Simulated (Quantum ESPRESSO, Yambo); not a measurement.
# CdS (Greenockite): Bethe-Salpeter spectra with Yambo, part 3 of 3

Wanted: excitons and ε₂ of CdS (Greenockite).

Quantum ESPRESSO 7.5 and Yambo 5.3.0; PBE and many-body steps on it, plane waves. Known limits of the many-body steps: not at the basis limit; no spin-orbit coupling in some runs; coarse k mesh; bindings not settled in the k mesh.

So far. Step 7 (Excitons): The lowest state lies at 1.828 eV, 0.275 eV under the direct gap. Step 8 (Empty states on the mesh, 6×6×4 mesh, 98 bands): On this mesh the gap is 1.203 eV.

## (10) k mesh (6×6×4)

This step: Bethe-Salpeter equation on PBE with a scissors shift with spin-orbit coupling, plane waves, norm-conserving pseudopotentials.

Contents of bse5.in:

```
optics
bss
bse
em1s
dipoles
rim_cut
RandQpts= 1000000
RandGvec= 1 RL
Chimod= "HARTREE"
BSKmod= "SEX"
BSEmod= "resonant"
BSSmod= "d"
BSENGexx= 20 Ry
BSENGBlk= 4 Ry
% BSEQptR
 1 | 1 |
%
% BSEBands
 45 | 55 |
%
% BEnRange
 0 | 4 | eV
%
% BDmRange
 0.1 | 0.1 | eV
%
BEnSteps= 81
% BLongDir
 1 | 0 | 0 |
%
% BndsRnXs
 17 | 98 |
%
NGsBlkXs= 4 Ry
% LongDrXs
 1 | 1 | 1 |
%
% KfnQP_E
 0.9 | 1.0 | 1.0 |
%
WRbsWF
FFTGvecs= 42 Ry
```

Launch:

```console
$ OMP_NUM_THREADS=2 mpirun -n 4 yambo -F bse5.in -J bse5 -C bse5 > bse5.log
```

The program printed:

```text
 Yambo, version 5.3.0

 [02] CORE Variables Setup
 =========================

  [... cell, symmetries and grids as in the set-up ...]

  [02.05] Energies & Occupations
  ==============================

  [X] === General ===
  [X] Electronic Temperature                        :  0.000000  0.000000 [eV K]
  [X] Bosonic    Temperature                        :  0.000000  0.000000 [eV K]
  [X] Finite Temperature mode                       : no
  [X] El. density                                   :  0.52251E+24 [cm-3]
  [X] Fermi Level                                   :  6.958424 [eV]

  [X] === Gaps and Widths ===
  [X] Conduction Band Min                           :  1.203217 [eV]
  [X] Valence Band Max                              :  0.000000 [eV]
  [X] Filled Bands                                  :   52
  [X] Empty Bands                                   :   53   98
  [X] Direct Gap                                    :  1.203217 [eV]
  [X] Direct Gap localized at k                     :  1
  [X] Indirect Gap                                  :  1.203217 [eV]
  [X] Indirect Gap between kpts                     :  1  1
  [X] Last valence band width                       :  1.628962 [eV]
  [X] 1st conduction band width                     :  3.552057 [eV]

 [03] Transferred momenta grid and indexing
 ==========================================

 [BZ sampling] Q-grid is User defined and/or read from the database

 IBZ Q-points                                      :  24
 BZ  Q-points                                      :  144

 K/Q-points units:
 rlu = crystal or reduced units; cc = cartesian coordinates; iku = interal k-units

 Q [ 1]         [rlu]:  0.000000  0.000000  0.000000
 Q [ 2]         [rlu]:  0.000000  0.000000  0.250000
[...]
X matrix size                                    :  111
  X band range                                     :   17   98
  X e/h energy range                               : -1.000000 -1.000000 [eV]
  X Time ordering                                  : T
  X Hxc Kernel                                     : HARTREE
  X Drude frequency                                :  0.000000  0.000000
  X poles                                          :  100.0000 [o/o]
  RL vectors in the sum                            :  3045
  [r,Vnl] included                                 : yes
  Field direction                                  :  0.577350E-5  0.577350E-5  0.577350E-5
  BZ energy Double Grid                            : no
  BZ energy DbGd points                            : 0
  BZ Q point size factor                           : -1.000000
  X Optical Averaged directions                    : none

 [08] Bethe Salpeter Equation driver
 ===================================

  [08.01] Bethe Salpeter Equation @q1
  ===================================

   [08.01.01] Transition pre-analysis @q1
   ======================================

   [08.01.02] Transition Groups build-up @q1
   =========================================

   [BSK] Transition groups (total):   48
   [BSK] Size (resonant):   3456
   [BSK]         (total):   3456
   [BSK] N. of matrices :  1

   [08.01.03] Loading Dipoles @q1
   ==============================

   [08.01.04] Independent Particles properties @q1
   ===============================================

   ==========================================================

   [BSE] Exchange components :  1039
   [BSE] Correlation components :   111   513

    [08.01.05.01] Screened interaction header I/O
    =============================================

    [08.01.05.02] Main kernel loop
    ==============================

    [08.01.05.03] Wave-Function Phases
    ==================================

    [BSE] WF phases found       :  69.94949 [o/o]

   [08.01.06] BSE solver(s) @q1
   ============================

   [08.01.07] Diago Solver @q1
   ===========================

 [11] Game Over & Game summary
```

Numbers from this step:

```yaml
transitions_in_the_window: 3456
direct_gap_of_the_transition_levels: 2.103 eV
lowest_state: 1.857 eV
first_strong_exciton_over_a_fiftieth_of_the_strongest_listed: 1.859 eV
binding_of_the_lowest_state_below_the_direct_gap: 0.2466 eV
coulomb_term_of_one_mesh_cell: 0.2745 eV
```

The binding is 0.90 times the screened Coulomb term of one mesh cell (0.27 eV), so it is not shown settled.

The lowest state lies at 1.857 eV, 0.247 eV under the direct gap.

Field along x; broadening 0.1 eV; transition window only. Limits: finite bands, cutoff and mesh; exciton not shown settled in the k mesh. ε₂ against photon energy; read off at these points:

```
photon energy (eV)     BSE  no electron-hole interaction
              0.00  0.0434                        0.0301
              0.10  0.0469                        0.0321
              0.20  0.0508                        0.0344
              0.30  0.0554                        0.0369
              0.45  0.0638                        0.0413
              0.55  0.0707                        0.0449
              0.65  0.0791                        0.0491
              0.75  0.0894                        0.0540
              0.85   0.102                        0.0598
              0.95   0.119                        0.0670
              1.10   0.156                        0.0813
              1.20   0.192                        0.0942
              1.30   0.248                         0.112
              1.40   0.338                         0.136
              1.50   0.498                         0.171
              1.60   0.831                         0.226
              1.75    2.62                         0.396
              1.85    5.98                         0.669
              1.95    4.24                          1.38
              2.05    1.77                          3.48
              2.15   0.939                          4.31
              2.25   0.651                          1.89
              2.40   0.557                         0.672
              2.50   0.631                         0.466
              2.60   0.867                         0.395
              2.70    1.52                         0.398
              2.80    3.44                         0.477
              2.85    4.70                         0.561
              2.90    4.66                         0.701
              3.05    2.70                          2.06
              3.15    4.07                          2.84
              3.25    2.94                          1.76
              3.35    1.60                          2.09
              3.45    1.33                          2.99
              3.55    1.71                          1.63
              3.70    5.01                         0.904
              3.75    6.50                         0.914
              3.80    5.97                          1.02
              3.90    3.66                          1.65
              4.00    2.39                          3.56
```

The window of bands is narrower than in the first exciton run, so this row is not like for like with it.

The program warns that the window of bands cuts a degenerate level, which breaks the symmetry of states and spectrum.

## (11) Spectrum in a wider window

Contents of bse6.in:

```
optics
bss
bse
em1s
dipoles
rim_cut
RandQpts= 1000000
RandGvec= 1 RL
Chimod= "HARTREE"
BSKmod= "SEX"
BSEmod= "resonant"
BSSmod= "h"
BSENGexx= 20 Ry
BSENGBlk= 4 Ry
% BSEQptR
 1 | 1 |
%
% BSEBands
 41 | 60 |
%
% BEnRange
 0 | 7 | eV
%
% BDmRange
 0.1 | 0.1 | eV
%
BEnSteps= 141
% BLongDir
 1 | 0 | 0 |
%
% BndsRnXs
 17 | 98 |
%
NGsBlkXs= 4 Ry
% LongDrXs
 1 | 1 | 1 |
%
% KfnQP_E
 0.9 | 1.0 | 1.0 |
%
BSHayTrs= -0.02
FFTGvecs= 42 Ry
```

Launch:

```console
$ OMP_NUM_THREADS=2 mpirun -n 4 yambo -F bse6.in -J bse6,bse5_W -C bse6 > bse6.log
```

The program printed:

```text
 Yambo, version 5.3.0

 [02] CORE Variables Setup
 =========================

  [... cell, symmetries and grids as in the set-up ...]

  [02.05] Energies & Occupations
  ==============================

  [X] === General ===
  [X] Electronic Temperature                        :  0.000000  0.000000 [eV K]
  [X] Bosonic    Temperature                        :  0.000000  0.000000 [eV K]
  [X] Finite Temperature mode                       : no
  [X] El. density                                   :  0.52251E+24 [cm-3]
  [X] Fermi Level                                   :  6.958424 [eV]

  [X] === Gaps and Widths ===
  [X] Conduction Band Min                           :  1.203217 [eV]
  [X] Valence Band Max                              :  0.000000 [eV]
  [X] Filled Bands                                  :   52
  [X] Empty Bands                                   :   53   98
  [X] Direct Gap                                    :  1.203217 [eV]
  [X] Direct Gap localized at k                     :  1
  [X] Indirect Gap                                  :  1.203217 [eV]
  [X] Indirect Gap between kpts                     :  1  1
  [X] Last valence band width                       :  1.628962 [eV]
  [X] 1st conduction band width                     :  3.552057 [eV]

 [03] Transferred momenta grid and indexing
 ==========================================

 IBZ Q-points                                      :  24
 BZ  Q-points                                      :  144

 K/Q-points units:
 rlu = crystal or reduced units; cc = cartesian coordinates; iku = interal k-units

 Q [ 1]         [rlu]:  0.000000  0.000000  0.000000
 Q [ 2]         [rlu]:  0.000000  0.000000  0.250000
 Q [ 3]         [rlu]:  0.000000  0.000000 -0.500000
[...]
[coarse-grid] Minimum Bare Gap        [ev]:  1.203217
  [coarse-grid] Minimum Gap Correction  [ev]:  0.900000

  Eqp @ K [ 1]
  -101.2912 -101.2912 -101.2912 -101.2912  -66.4033  -66.4033  -66.4031  -66.4031
  -60.58669 -60.58669 -60.58668 -60.58668 -60.58651 -60.58651 -60.58609 -60.58609
  -12.36726 -12.36726 -11.93283 -11.93283  -7.96916  -7.96915  -7.96218  -7.96218
[...]
19.83817  19.83852
  Eqp @ K [ 2]
[...]
19.52265  19.52446
  Eqp @ K [ 3]
[...]
21.54872  21.54942
[...]
Eqp @ K [ 8]
[...]
18.74913  18.78854
  Eqp @ K [ 9]
[...]
12.29433  12.29433  12.31514  12.31514  14.29917  14.29917  14.34306  14.34306
     [... 181 further rows ...]
   17.24060  17.26597  17.57854  17.61817  18.92925  18.96011  19.70845  19.74398
   20.05916  20.09763

 [06] Dipoles
 ============

  [06.01] Setup: observables and procedures
  =========================================

  [WARNING] [r,Vnl^pseudo] included in position and velocity dipoles.

  [WARNING] In case H contains other non local terms, these are neglected

 [07] Static Dielectric Matrix
 =============================

    [08.01.05.02] Main kernel loop
    ==============================

    [08.01.05.03] Wave-Function Phases
    ==================================

    [BSE] WF phases found       :  69.75694 [o/o]

   [08.01.06] BSE solver(s) @q1
   ============================

   [08.01.07] Haydock Solver in the optics basis @q1 using the hermitian scheme
   ============================================================================

   Accuracy (requested)      : -0.020000 [o/o]

   [WARNING] [EPS_extend] Possible inaccuracy in the EPS prolungation

   [WARNING] [EPS_extend] Possible inaccuracy in the EPS prolungation

   [WARNING] [EPS_extend] Possible inaccuracy in the EPS prolungation

[...]
[WARNING] [EPS_extend] Possible inaccuracy in the EPS prolungation

   [WARNING] [EPS_extend] Possible inaccuracy in the EPS prolungation
   Iterations                :  135

 [11] Game Over & Game summary
```

This step gave:

```yaml
transitions_in_the_window: 13824
direct_gap_of_the_transition_levels: 2.103 eV
```

## (12) The runs together

```
                       run   mesh  transitions  broadening (eV)  direct gap (eV)  lowest state (eV)  binding (eV)  mesh cell's term (eV)  tallest peak (eV)  height
                  excitons  3×3×2          864              0.1            2.103              1.828         0.275                  0.282               1.90    43.7
            k mesh (6×6×4)  6×6×4         3456              0.1            2.103              1.857         0.247                  0.275               3.75    6.50
spectrum in a wider window  6×6×4        13824              0.1            2.103                  -             -                      -               4.55    12.2
```

## (13) Outcome

- excitons: lowest state 1.828 eV (not settled in the k mesh)
- k mesh (6×6×4): lowest state 1.857 eV (not settled in the k mesh)
- spectrum in a wider window: tallest peak 4.5 eV

**Reading.** On the 3×3×2 mesh the lowest exciton lies at 1.828 eV, 0.275 eV below the direct gap; one cell of the mesh carries a screened Coulomb term of 0.28 eV by a cubic estimate, rough for this lattice, so this binding is not shown settled. That state is dark or weak; the first strong one lies at 1.835 eV. Bindings below are those of the lowest state. k mesh (6×6×4), against «excitons (3×3×2)»: the lowest state moves by +0.029 eV (keys changed: BSEBands, the mesh and the band window). Spectrum in a wider window, against «k mesh (6×6×4)»: the tallest peak goes from 3.75 eV to 4.55 eV (keys changed: BSEBands, BSSmod, BSHayTrs, BEnRange, BEnSteps and the band window). Lines within a few meV of each other can be one level split by numerical noise, or distinct levels. Screening is static and electronic alone, and only transitions inside the band window count. The 3×3×2 mesh is coarse for this cell, which bears on the long-range parts of exchange and screening.

[Paths, hosts, dates, memory and timing lines, banners, echoed tables and standing remarks are left out of the program output.]

[Logs are printed without paths, hosts, clocks, repeated set-up lines and the standing remarks that a program may print on its own settings, such as how far it seeks lower states.]

[Runs of the session that timed out or met a known fault of the program may be left out.]

[Hosts, paths, dates, database ids (printed as entryN), source tags and the programs' standing remarks are cut or masked in the printed files.]
